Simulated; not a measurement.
**TaRu: the spin part of the Knight shift**

Aim: the contact shift that conduction electrons give to the nuclei of TaRu, and how far it is converged.

Program: an electronic-structure code. Level of theory: DFT, PBE, plane-wave PAW, default files (PAW set soft_2), collinear spin, scalar-relativistic. Results are calculated unless marked as measured.

## Step 1: Starting point

Symmetry: P4/mmm, No. 123, tetragonal system. The conventional cell has a = 3.053 Å, b = 3.053 Å, c = 3.389 Å, α = 90.00°, β = 90.00°, γ = 90.00°. Nearest to Ta lie 8 Ru at 2.74 Å and 4 Ta at 3.05 Å. Ru has 8 Ta at 2.74 Å and 4 Ru at 3.05 Å nearest. Farther neighbours are not listed.

The cell is an entry of the Crystallography Open Database; it need not be the form that is stable at ambient conditions.

## Step 2: The crystal in a Zeeman field

A field acting on the spins alone polarises the electrons at the Fermi level, and through exchange the cores. The spin density that this leaves at a nucleus gives the contact field (2μ₀/3) μB ρ_s, and its ratio to B is the isotropic contact shift K; the spin-dipolar anisotropy is not included. The field, 300 T, is far above laboratory fields so that the moment stands clear of numerical noise; it splits the spins by 35 meV, against a smearing of 100 meV. The net moment comes from states near the Fermi level, so the mesh must be dense.

File input.yaml:

```yaml
crystal:
  lattice:
    - [3.053, 0.0, 0.0]
    - [0.0, 3.053, 0.0]
    - [0.0, 0.0, 3.389]
  atoms:
    - { symbol: Ta, position: [0.5, 0.5, 0.5] }
    - { symbol: Ru, position: [0.0, 0.0, 0.0] }
kpoints:
  mp_grid: { grid: [18, 18, 16] }
scf:
  lower_state_search: "off"
  occupations: { method: fermi_dirac, width: 0.1 }
  convergence: { dr2_threshold: 1.0e-10 }
hamiltonian:
  xc: pbe
output:
  efg:
    contact_densities: true
    quadrupole_moments_barn: { Ta: 3.17, Ru: 0.079 }
  forces: false
  dos: { de: 0.02 }
  write_density: true
  write_potential: true
  elf: true
  volumetric_format: npy
magnetization:
  spin_polarized: true
  magnetic_field: 300
```

Run with:

```sh
dft run input.yaml --threads 4 --pin off --max-ram 8192MiB --backend cpu --events-out ev --progress --plain --runs-dir out
```

Numbers of over 12 decimals in the logs are rounded to 6 here.

The program printed:

```text
[a pick of lines, long numbers rounded; other set-up, energy and force rows are left out]
Functional definition: PBE
Basis set: ecut = 420 eV, 643 PW (Γ)
Symmetry: 16 space group operations
k-points: 495 of 5184
SCF iter   1: F=—  HF=-15815.405353 eV  |F-HF|=—  |Δ(HF+E_count)|=         —  Δρ=1.21e-1 (↑1.20e-1 ↓1.21e-1)  dr2=3.07e1  dr2_m=1.79e-4  M=0.036 μB ∫|m|=0.036 μB  β_m=1.00  ethr=3.10e-3  ⟨swp⟩=5.1  Hψ=100522  notcnv=0  defer=26
preconditioner: auto → none  [metal: Δε(μ)=0.003 eV  Ē_g=8.517 eV  σ=0.100 eV  W_gap=0.01  n_scr=6 (ndim 8)  ℏωp=23.8 eV  f_vac=0.000  D(μ)=2.05/eV (n_scr^D=18)  sad-step TF]
SCF iter   2: F=—  HF=-15809.823808 eV  |F-HF|=—  |Δ(HF+E_count)|=    5.58e0  Δρ=7.47e-2 (↑4.45e-2 ↓7.47e-2)  dr2=1.30e0  dr2_m=8.76e-1  M=2.459 μB ∫|m|=2.459 μB  ethr=3.10e-3  ⟨swp⟩=3.0  Hψ=53441  notcnv=0  defer=428
SCF iter   3: F=—  HF=-15811.429538 eV  |F-HF|=—  |Δ(HF+E_count)|=         —  Δρ=5.75e-2 (↑5.75e-2 ↓3.20e-2)  dr2=9.94e-1  dr2_m=3.85e-1  M=0.779 μB ∫|m|=0.779 μB  β_m=0.30  ethr=3.10e-3  ⟨swp⟩=1.1  Hψ=23752  notcnv=0  defer=455
SCF iter   4: F=—  HF=-15811.503611 eV  |F-HF|=—  |Δ(HF+E_count)|=   7.41e-2  Δρ=4.25e-2 (↑3.11e-2 ↓4.25e-2)  dr2=1.00e0  dr2_m=2.48e-1  M=0.617 μB ∫|m|=0.617 μB  β_m=0.30  ethr=3.10e-3  ⟨swp⟩=2.1  Hψ=33422  notcnv=0  defer=477
SCF iter   5: F=—  HF=-15811.475038 eV  |F-HF|=—  |Δ(HF+E_count)|=   2.86e-2  Δρ=3.04e-2 (↑3.04e-2 ↓1.97e-2)  dr2=1.90e-1  dr2_m=1.34e-1  M=0.564 μB ∫|m|=0.564 μB  β_m=0.30  ethr=3.10e-3  ⟨swp⟩=2.0  Hψ=35093  notcnv=0  defer=725
SCF iter   6: F=—  HF=-15811.504570 eV  |F-HF|=—  |Δ(HF+E_count)|=   2.95e-2  Δρ=1.86e-2 (↑1.66e-2 ↓1.86e-2)  dr2=8.86e-3  dr2_m=8.47e-2  M=0.475 μB ∫|m|=0.475 μB  β_m=0.30  ethr=6.54e-4  ⟨swp⟩=2.0  Hψ=33209  notcnv=0  defer=728
SCF iter   7: F=—  HF=-15811.532975 eV  |F-HF|=—  |Δ(HF+E_count)|=   2.84e-2  Δρ=1.42e-2 (↑1.42e-2 ↓1.35e-2)  dr2=4.53e-4  dr2_m=5.52e-2  M=0.400 μB ∫|m|=0.401 μB  β_m=0.30  ethr=3.06e-5  ⟨swp⟩=2.1  Hψ=35140  notcnv=0  defer=719
SCF iter   8: F=—  HF=-15811.550016 eV  |F-HF|=—  |Δ(HF+E_count)|=   1.70e-2  Δρ=1.16e-2 (↑1.10e-2 ↓1.16e-2)  dr2=9.53e-4  dr2_m=3.67e-2  M=0.338 μB ∫|m|=0.340 μB  β_m=0.57  ethr=1.56e-6  ⟨swp⟩=2.0  Hψ=35579  notcnv=0  defer=719
SCF iter   9: F=—  HF=-15811.620936 eV  |F-HF|=—  |Δ(HF+E_count)|=   7.09e-2  Δρ=1.43e-2 (↑1.43e-2 ↓1.08e-2)  dr2=3.47e-1  dr2_m=2.81e-3  M=0.154 μB ∫|m|=0.156 μB  β_m=0.18  ethr=1.56e-6  ⟨swp⟩=3.0  Hψ=53104  notcnv=0  defer=719  recentre
SCF iter  10: F=—  HF=-15811.573413 eV  |F-HF|=—  |Δ(HF+E_count)|=   4.75e-2  Δρ=6.28e-3 (↑6.26e-3 ↓6.28e-3)  dr2=3.69e-5  dr2_m=1.13e-2  M=0.217 μB ∫|m|=0.219 μB  β_m=0.47  ethr=1.56e-6  ⟨swp⟩=3.0  Hψ=55804  notcnv=0  defer=631
SCF iter  11: F=—  HF=-15811.584420 eV  |F-HF|=—  |Δ(HF+E_count)|=   1.10e-2  Δρ=8.01e-4 (↑8.01e-4 ↓5.47e-4)  dr2=4.48e-5  dr2_m=1.21e-4  M=0.063 μB ∫|m|=0.063 μB  β_m=0.74  ethr=1.27e-7  ⟨swp⟩=3.0  Hψ=53554  notcnv=0  defer=615
SCF iter  12: F=—  HF=-15811.584422 eV  |F-HF|=—  |Δ(HF+E_count)|=         —  Δρ=8.01e-4 (↑8.01e-4 ↓7.65e-4)  dr2=1.60e-5  dr2_m=1.70e-4  M=0.034 μB ∫|m|=0.034 μB  β_m=0.74  ethr=1.27e-7  ⟨swp⟩=5.0  Hψ=74132  notcnv=0  defer=500
SCF iter  13: F=—  HF=-15811.584539 eV  |F-HF|=—  |Δ(HF+E_count)|=   1.18e-4  Δρ=4.64e-4 (↑4.07e-4 ↓4.64e-4)  dr2=8.00e-6  dr2_m=5.37e-5  M=0.043 μB ∫|m|=0.043 μB  β_m=0.87  ethr=5.52e-8  ⟨swp⟩=2.0  Hψ=43642  notcnv=0  defer=500
SCF iter  14: F=—  HF=-15811.584679 eV  |F-HF|=—  |Δ(HF+E_count)|=   1.40e-4  Δρ=6.27e-4 (↑6.27e-4 ↓5.13e-4)  dr2=7.01e-4  dr2_m=3.48e-6  M=0.052 μB ∫|m|=0.052 μB  β_m=0.54  ethr=2.76e-8  ⟨swp⟩=2.5  Hψ=38032  notcnv=0  defer=500  recentre
SCF iter  15: F=—  HF=-15811.584602 eV  |F-HF|=—  |Δ(HF+E_count)|=   7.71e-5  Δρ=2.27e-4 (↑1.42e-4 ↓2.27e-4)  dr2=6.22e-5  dr2_m=2.60e-6  M=0.052 μB ∫|m|=0.052 μB  β_m=0.46  ethr=2.76e-8  ⟨swp⟩=2.6  Hψ=38098  notcnv=0  defer=500
SCF iter  16: F=—  HF=-15811.584598 eV  |F-HF|=—  |Δ(HF+E_count)|=   4.79e-6  Δρ=3.40e-5 (↑3.20e-5 ↓3.40e-5)  dr2=1.66e-8  dr2_m=3.11e-7  M=0.055 μB ∫|m|=0.055 μB  β_m=0.71  ethr=2.76e-8  ⟨swp⟩=2.1  Hψ=31259  notcnv=0  defer=500
SCF iter  17: F=—  HF=-15811.584598 eV  |F-HF|=—  |Δ(HF+E_count)|=   8.07e-7  Δρ=8.32e-6 (↑8.32e-6 ↓7.52e-6)  dr2=2.64e-9  dr2_m=1.78e-8  M=0.055 μB ∫|m|=0.055 μB  β_m=0.77  ethr=5.72e-11  ⟨swp⟩=3.1  Hψ=46819  notcnv=0  defer=500
SCF iter  18: F=—  HF=-15811.584598 eV  |F-HF|=—  |Δ(HF+E_count)|=   2.37e-8  Δρ=2.69e-6 (↑2.64e-6 ↓2.69e-6)  dr2=1.95e-11  dr2_m=2.05e-9  M=0.055 μB ∫|m|=0.055 μB  β_m=0.88  ethr=1.00e-12  ⟨swp⟩=4.1  Hψ=85413  notcnv=0
SCF iter  19: F=-15811.584598 eV  HF=-15811.584598 eV  |F-HF|=3.64e-12  |Δ(HF+E_count)|=   4.01e-9  Δρ=3.53e-7 (↑2.91e-7 ↓3.53e-7)  dr2=2.09e-11  dr2_m=2.65e-11  M=0.055 μB ∫|m|=0.055 μB  β_m=0.94  ethr=1.00e-12  ⟨swp⟩=3.0  Hψ=54850  notcnv=0
SCF iter  20: F=-15811.584598 eV  HF=-15811.584598 eV  |F-HF|=7.28e-12  |Δ(HF+E_count)|=  2.91e-11  Δρ=1.02e-7 (↑1.02e-7 ↓8.20e-8)  dr2=1.07e-11  dr2_m=8.65e-13  M=0.055 μB ∫|m|=0.055 μB  ethr=1.00e-12  ⟨swp⟩=1.0  Hψ=51710  notcnv=0
SCF converged after 20 iterations
Magnetization: 0.0550 μB (14.5275 up, 14.4725 down)
Absolute magnetization: 0.0550 μB (∫|ρ↑−ρ↓|, with the PAW one-centre terms)
Per-site moments (μB) at R_I (Å): [(0.018946, 1.132065), (0.024184, 1.132065)]
Free energy (F): -15811.584598 eV
Fermi energy:    21.458937 eV
--- PAW observables at the nuclei: V_zz in 10²¹ V/m², potentials from the cell's mean, atoms counted from 1 ---
  atom   1  Ta V_zz =    +1.782280   η = 0.0000   by run symmetry: allowed   C_q = +136.6122 MHz
            electrostatic potential = -14501.443009 V   contact ρ = 8154577.191320 e/Å³   contact ρ_s (e/Å³): all electrons +0.044305, valence +0.056960
  atom   2  Ru V_zz =    +1.904976   η = 0.0000   by run symmetry: allowed   C_q = +3.6389 MHz
            electrostatic potential = -6805.688712 V   contact ρ = 719496.651470 e/Å³   contact ρ_s (e/Å³): all electrons +0.087740, valence +0.206108
--- Band table (eV; the first three rows and the last of 990) ---
  k-point 0 ↑: bands = ["-51.5142", "-46.9494", "-21.5193", "-21.4719", "-21.4719", "-13.3816", "-13.2441", "-13.2441", "12.7703", "15.5750", "15.7963", "19.0646", "19.0646", "19.9146", "21.8764", "23.2161", "25.7671", "25.8689", "25.8689", "27.9248", "30.7409", "30.7409"]
  k-point 1 ↑: bands = ["-51.5140", "-46.9494", "-21.5206", "-21.4715", "-21.4715", "-13.3893", "-13.2445", "-13.2445", "12.8463", "15.6274", "15.8339", "19.0758", "19.0758", "19.9354", "21.7847", "23.2060", "25.6420", "25.6420", "25.7220", "27.6974", "31.0515", "31.0515"]
  k-point 2 ↑: bands = ["-51.5134", "-46.9492", "-21.5242", "-21.4702", "-21.4702", "-13.4110", "-13.2458", "-13.2458", "13.0706", "15.7785", "15.9461", "19.1104", "19.1104", "19.9963", "21.5230", "23.1656", "25.0931", "25.0931", "25.5929", "27.1067", "31.8495", "31.8495"]
  k-point 494 ↓: bands = ["-51.4330", "-46.8599", "-21.5528", "-21.5528", "-21.4702", "-13.6031", "-13.6031", "-13.4406", "17.6157", "18.0524", "18.0524", "18.2749", "18.9243", "18.9243", "21.1406", "21.7876", "25.2547", "26.6487", "29.0905", "30.1438", "31.0209", "31.0209"]
```

Run time: 17 s. Hardware: 4 threads of AMD EPYC 7B13 (Zen 3), shared host; peak memory 0.82 GiB.

The moment is 0.0550 μB a cell, a spin susceptibility of 51.2 × 10⁻⁶ emu per mole of atoms. With 7.769 T for 1 e/Å³:

| site | nucleus | contact shift (ppm) | from valence states | rest (mostly cores) |
| --- | --- | --- | --- | --- |
| Ta | 181Ta | 1150 | 1480 | -328 |
| Ru | 99Ru | 2270 | 5340 | -3070 |

The split depends on the files: semicore shells that they treat as valence count in the first part.

Spin density in the ac plane at fractional y = 0.000, with atoms of Ru within 0.2 Å of it.

Ten even steps from '_' (0.02 × 1e-2 e/Å³) to '@' (2.07 × 1e-2 e/Å³):
```
##++====::..__________..::====++
@@**::....______________....::**
@@**::..__________________..::**
++==::..__________________..::==
::....______________________....
________________________________
________________________________
________________________________
________________________________
________________________________
________________________________
::....______________________....
++==::..__________________..::==
@@**::..__________________..::**
@@**::....______________....::**
##++====::..__________..::====++
##******--..__________..--******
```
Columns run along a (3.1 Å), rows up along c (3.4 Å). Atoms in or near the plane, at fractional coordinates: Ru at (0.00, 0.00).

## Step 3: Is the response linear?

The shift is a ratio that holds only while the moment grows in step with the field, so the field is doubled.

Edit input.yaml of step 2 so:

```diff
@@ -21,9 +21,4 @@
   forces: false
-  dos: { de: 0.02 }
-  write_density: true
-  write_potential: true
-  elf: true
-  volumetric_format: npy
 magnetization:
   spin_polarized: true
-  magnetic_field: 300
+  magnetic_field: 600
```

The program printed:

```text
[a pick of lines, long numbers rounded; other set-up, energy and force rows are left out]
[...]
Basis set: ecut = 420 eV, 643 PW (Γ)
[... 1 set-up line as in the run before ...]
k-points: 495 of 5184
[...]
SCF converged after 19 iterations
Magnetization: 0.1098 μB (14.5549 up, 14.4451 down)
Absolute magnetization: 0.1098 μB (∫|ρ↑−ρ↓|, with the PAW one-centre terms)
Per-site moments (μB) at R_I (Å): [(0.037806, 1.132065), (0.048377, 1.132065)]
Free energy (F): -15811.586030 eV
Fermi energy:    21.457937 eV
[...]
atom   1  Ta V_zz =    +1.799160   η = 0.0000   by run symmetry: allowed   C_q = +137.9061 MHz
[...]
atom   2  Ru V_zz =    +1.912117   η = 0.0000   by run symmetry: allowed   C_q = +3.6525 MHz
[...]
```

The job ended after 13 s (4 threads; peak memory 0.8 GiB; 45 s of CPU time).

The moment goes from 0.0550 to 0.110 μB, a factor of 2.00, and the shift of Ta from 1150 to 1140 ppm. The response is linear on all sites, to 3 % of the larger of shift and valence part or 3 ppm; the largest move is -12 ppm, on Ta.

## Step 4: How settled the numbers are

Each row names what differs in the settings from the first run, the PAW files staying the same unless named (PBE, default files (PAW set soft_2), mesh 18×18×16, fermi dirac smearing of 0.1 eV, cutoff 420 eV, 300 T). Shifts in ppm; times on 4 threads of AMD EPYC 7B13 (Zen 3), shared host.

```csv
run,time,χ_s (10⁻⁶ emu/mol),Ta,Ru
first run,17 s,51.2,1150,2270
mesh 6×6×6,2.5 s,48.4,1170,1860
"r2SCAN, cutoff 500 eV",33 s,66.1,1430,1900
PBEsol,16 s,49.6,1170,2440
LDA,15 s,47.1,1270,2540
```

## Step 5: What came out

```yaml
181ta_contact_shift: 1150 ppm
99ru_contact_shift: 2270 ppm
spin_susceptibility: 51.2 × 10⁻⁶ emu per mole of atoms
```

**Reading.** The spin part of the Knight shift is 1150 ppm on Ta and 2270 ppm on Ru in the first run. For its size, with shifts under 60 ppm counted as 60, Ru moves most with the settings. No row of the table has a finer mesh on this cell, so the value may still hold a sampling error; the coarser mesh 6×6×6 differs by -18 % on Ru. Another functional changes the shift of Ru by -16 % (r2SCAN, with its higher cutoff), +7 % (PBEsol) and +12 % (LDA). Over the rows of this table on the first cell the shift spans 1150 to 1430 ppm on Ta and 1860 to 2540 ppm on Ru. On Ru the cores give a negative part that offsets part of the valence part, as is usual where d states carry the induced moment. 2 further runs of this session (failed, refused or on trial settings) are not shown. The orbital shift is left out; on d- and f-block metals such as Ta and Ru it can be large. Spin-orbit coupling is missing.

[Logs are printed without paths, hosts, clocks, repeated set-up lines and the standing remarks that a program may print on its own settings, such as how far it seeks lower states.]

[Hosts, paths, dates, database ids (printed as entryN), source tags and the programs' standing remarks are cut or masked in the printed files.]
